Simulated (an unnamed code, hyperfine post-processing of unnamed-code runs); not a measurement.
# A contact shift by hand: 23Na in Na2AlFeSi4O12

A spin-polarised calculation (DFT, PBEsol+U, plane-wave PAW, default files (PAW set soft_2), collinear spin, scalar-relativistic; the unnamed code) with all Fe moments parallel (S = 2.5 each) puts a spin density ρ↑ − ρ↓ of 0.004476 e/Å³, counted along the moments, at one Na nucleus (1 Fe through links of 101° (2)). Take g = 2, spin-only moments and Θ = 0 K (a pure Curie law); γ/2π of 23Na is 11.2688 MHz/T.

**Task.** Find the contact field, the hyperfine constant and the contact shift at 298 K and 360 K, supposing that the crystal is a paramagnet with these local moments at both.

1. A spin density ρ_s carries a moment density μB ρ_s, and the contact field is B_c = (2μ₀/3) μB ρ_s. For 1 e/Å³ that is 7.769 T, so B_c = 0.03477 T.

2. With H = A S·I summed over the ions, A = γB_c/(2πS) = 11.2688 × 0.03477 / 2.5 = 0.157 MHz.

3. In a field B0 the paramagnet reaches only a fraction of saturation, M/M_sat = g μB (S + 1) B0 / [3 k_B (T − Θ)]. At 298 K this is 5.2595e-03 per tesla, or 1.24 % at 2.35 T.

4. The shift is that fraction of B_c over B0, so B0 drops out: δ = 0.03477 × 5.2595e-03 × 10⁶ = 183 ppm at 298 K.

5. At 360 K it scales by (298 − Θ)/(360 − Θ) = 0.828, to 151 ppm.

6. The sign says that the spin at the nucleus is parallel to the Fe moments, as where half-filled orbitals delocalise onto the site. Over this level and the 2 others of the session's ladder with the same moment and an open gap (any hybrids aside), the field runs from 0.0308 to 0.0537 T. Orbital and pseudocontact parts are not included.

Measured cost: 24 s on 4 threads of AMD EPYC 7R13 (Zen 3), shared host (unnamed code, SCF and fields at the nuclei, PBEsol+U, spin-polarised, Na2AlFeSi4O12, 20 atoms, k-mesh 3×3×4, cutoff 420 eV).

[Hosts, paths, dates, database ids (printed as entryN), source tags and the programs' standing remarks are cut or masked in the printed files.]
